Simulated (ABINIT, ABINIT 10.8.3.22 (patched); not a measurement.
**How slowly RPA converges: BP (P6_3mc)**

How does the RPA correlation energy of BP (P6_3mc) approach its basis limit?

Calculated with ABINIT 10.8.3.22 (patched build); LDA and many-body steps on it, plane waves.

This is a report of a sequence of runs, with most program output left out.

**1. The structure**

The structure is hexagonal, space group P6_3mc (No. 186). The conventional cell has a = 3.188 Å, b = 3.188 Å, c = 5.290 Å, α = 90.00°, β = 90.00°, γ = 120.00°. Nearest to B lie 4 P at 1.96 to 1.98 Å. Nearest to P lie 4 B at 1.96 to 1.98 Å. Farther neighbours are not listed.

Coordinates:

```cif
data_structure
_symmetry_space_group_name_H-M 'P6_3mc'
_symmetry_Int_Tables_number 186
_cell_length_a 3.1883
_cell_length_b 3.1883
_cell_length_c 5.2901
_cell_angle_alpha 90.000
_cell_angle_beta 90.000
_cell_angle_gamma 120.000
_cell_volume 46.57
loop_
_atom_site_label
_atom_site_type_symbol
_atom_site_symmetry_multiplicity
_atom_site_Wyckoff_symbol
_atom_site_fract_x
_atom_site_fract_y
_atom_site_fract_z
_atom_site_occupancy
B1 B 2 b 0.66667 0.33333 0.50041 1
P1 P 2 b 0.66667 0.33333 0.87459 1
```

The cell and positions are those that the Materials Project relaxed with its own functionals (PBE, PBE+U or r2SCAN), kept fixed. This is not the form that BP usually takes at ambient conditions.

**2. Empty states on the mesh, 3×3×2 mesh, 222 bands**

This step: ABINIT 10.8.3.22 (patched build); DFT, LDA, plane waves, norm-conserving pseudopotentials.

The sums over transitions need many empty states on a uniform mesh; this step solves for them.

Input file run.abi:

```
acell 3*1.0 Angstrom
rprim 
  3.188315636131 0.000000000018 0.000000000000
  -1.594157818081 2.761162336164 0.000000000000
  0.000000000000 0.000000000000 5.290073530000
ntypat 2
znucl 5 15
natom 4
typat 1 1 2 2
xred 
  0.666666666667 0.333333333333 0.500407340000
  0.333333333333 0.666666666667 0.000407340000
  0.666666666667 0.333333333333 0.874592660000
  0.333333333333 0.666666666667 0.374592660000
pp_dirpath "pseudos"
pseudos "B.upf, P.upf"
ecut 34
ngkpt 3 3 2
nshiftk 1
shiftk 0 0 0
kptopt 1
chksymbreak 0
iscf -2
irdden 1
istwfk *1
nband 222
nbdbuf 20
tolwfr 1e-09
nstep 60
prtvol 0
indata_prefix "in"
outdata_prefix "out"
tmpdata_prefix "tmp"
```

Launch:

```console
abinit run.abi > log
```

Wall time 2.5 min (1 MPI rank of Arm Neoverse V1, shared host); peak memory 0.13 GiB.

Numbers from this step:

```yaml
gap: 0.9249 eV
k_of_the_valence_top: 0, 0, 0
k_of_the_conduction_bottom: 0.3333, 0.3333, 0
least_direct_gap: 2.730 eV
k_points_computed: 6
lowest_point_of_the_top_converged_band_above_the_valence_top: 132.7249 eV
```

On this mesh the gap is 0.925 eV.

The density comes from a self-consistent run that is not shown.

**3. RPA energy: 3×3×2 mesh, 39 bands, screening to 54.4 eV**

The RPA dielectric matrix is built and inverted for each q.

This step: RPA screening on LDA, plane waves, norm-conserving pseudopotentials.

run.abi: that of step 2 with these lines changed.

```diff
@@ -22,10 +22,15 @@
 chksymbreak 0
-iscf -2
-irdden 1
 istwfk *1
-nband 222
-nbdbuf 20
-tolwfr 1e-09
-nstep 60
-prtvol 0
+occopt 1
+irdwfk 1
+optdriver 3
+nband 39
+ecuteps 2
+inclvkb 2
+awtr 1
+symchi 1
+gwcalctyp 1
+nfreqre 0
+nfreqim 8
+gwrpacorr 1
 indata_prefix "in"
```

Launch:

```console
abinit run.abi > log
```

Run time: 6.1 s. Hardware: 1 MPI rank; peak memory 0.11 GiB.

Numbers from this step:

```yaml
eps_infinity_with_local_fields_on_this_mesh_along_the_program_s_q_direction: 13.56
the_same_without_local_fields: 14.28
plasma_frequency: 21.77 eV
plane_waves_in_the_screening_matrix: 37
rpa_correlation_energy: -14.81 eV
```

Local fields lower ε∞ by 5 %. On a Γ-centred mesh this coarse the value itself is usually too large, while a short band sum pulls it down.

**4. RPA energy: 3×3×2 mesh, 76 bands, screening to 89.8 eV**

run.abi: that of step 3 with these lines changed.

```diff
@@ -26,4 +26,4 @@
 optdriver 3
-nband 39
-ecuteps 2
+nband 76
+ecuteps 3.3
 inclvkb 2
```

Launch:

```console
abinit run.abi > log
```

It took 14 s on 1 MPI rank; peak memory 0.16 GiB.

This step gave:

```
ε∞ with local fields, on this mesh, along the program's q direction : 13.01
the same without local fields                                       : 14.29
plasma frequency                                                    : 21.77 eV
plane waves in the screening matrix                                 : 99
RPA correlation energy                                              : -20.33 eV
```

**5. RPA energy: 3×3×2 mesh, 134 bands, screening to 136.1 eV**

run.abi: that of step 4 with these lines changed.

```diff
@@ -26,4 +26,4 @@
 optdriver 3
-nband 76
-ecuteps 3.3
+nband 134
+ecuteps 5
 inclvkb 2
```

Launch:

```console
abinit run.abi > log
```

Wall time 35 s (1 MPI rank); peak memory 0.29 GiB.

Numbers from this step:

| Property | Result |
| --- | --- |
| ε∞ with local fields, on this mesh, along the program's q direction | 12.96 |
| the same without local fields | 14.29 |
| plasma frequency | 21.77 eV |
| plane waves in the screening matrix | 149 |
| RPA correlation energy | -22.82 eV |

**6. RPA energy: 3×3×2 mesh, 202 bands, screening to 179.6 eV**

run.abi: that of step 5 with these lines changed.

```diff
@@ -26,4 +26,4 @@
 optdriver 3
-nband 134
-ecuteps 5
+nband 202
+ecuteps 6.6
 inclvkb 2
```

Launch:

```console
abinit run.abi > log
```

It took 91 s on 1 MPI rank; peak memory 0.42 GiB.

This step gave:

| Quantity | Value |
| --- | --- |
| ε∞ with local fields, on this mesh, along the program's q direction | 12.95 |
| the same without local fields | 14.29 |
| plasma frequency | 21.77 eV |
| plane waves in the screening matrix | 251 |
| RPA correlation energy | -24.16 eV |

**7. RPA energy: 3×3×2 mesh, 76 bands, screening to 136.1 eV, 4 frequencies**

run.abi: that of step 6 with these lines changed.

```diff
@@ -26,4 +26,4 @@
 optdriver 3
-nband 202
-ecuteps 6.6
+nband 76
+ecuteps 5
 inclvkb 2
@@ -33,3 +33,3 @@
 nfreqre 0
-nfreqim 8
+nfreqim 4
 gwrpacorr 1
```

Launch:

```console
abinit run.abi > log
```

Elapsed: 17 s, on 1 MPI rank; peak memory 0.2 GiB.

Numbers from this step:

```
ε∞ with local fields, on this mesh, along the program's q direction : 12.94
the same without local fields                                       : 14.29
plasma frequency                                                    : 21.77 eV
plane waves in the screening matrix                                 : 149
RPA correlation energy                                              : -20.83 eV
```

**8. The rungs together**

Times are wall times on 1 MPI rank of Arm Neoverse V1, shared host, good to a factor of about two.

```tsv
bands	cutoff (eV)	plane waves	frequencies	E_c (eV/atom)	time
39	54.4	37	8	-3.703	6.1 s
76	89.8	99	8	-5.082	14 s
134	136.1	149	8	-5.706	35 s
202	179.6	251	8	-6.039	91 s
76	136.1	149	4	-5.208	17 s
```

**9. Results**

* 3×3×2 mesh, 39 bands, screening to 54.4 eV: -3.703 eV/atom
* 3×3×2 mesh, 76 bands, screening to 89.8 eV: -5.082 eV/atom
* 3×3×2 mesh, 134 bands, screening to 136.1 eV: -5.706 eV/atom
* 3×3×2 mesh, 202 bands, screening to 179.6 eV: -6.039 eV/atom
* limit by the two highest rungs: -6.68 eV/atom

What this shows: Rows off the diagonal of bands and cutoff are checks and stay out of the ladder. The energy is still falling: −0.333 eV/atom over the last rung. A line in cutoff^(−3/2) puts the limit near -6.68 eV/atom, 11 % beyond the top rung; the pair below gives -6.43, so the estimate is rough. The value holds the valence electrons of these pseudopotentials alone, on one mesh; differences between structures converge far faster than the total.

[Paths, hosts, dates, memory and timing lines, banners, echoed tables and standing remarks are left out of the program output.]

[Logs are printed without paths, hosts, clocks, repeated set-up lines and the standing remarks that a program may print on its own settings, such as how far it seeks lower states.]

[Runs of the session that timed out or met a known fault of the program may be left out.]

[Hosts, paths, dates, database ids (printed as entryN), source tags and the programs' standing remarks are cut or masked in the printed files.]

[G0W0 gaps are taken among the corrected bands and points alone; a level outside them can change the order at an edge.]

[Where the unnamed code stands beside ABINIT at settings called matched, ABINIT's density can come from a denser mesh and the files from another edition; pairs whose starting gaps differed by over 0.03 eV were left out, so agreement reads better than it is.]
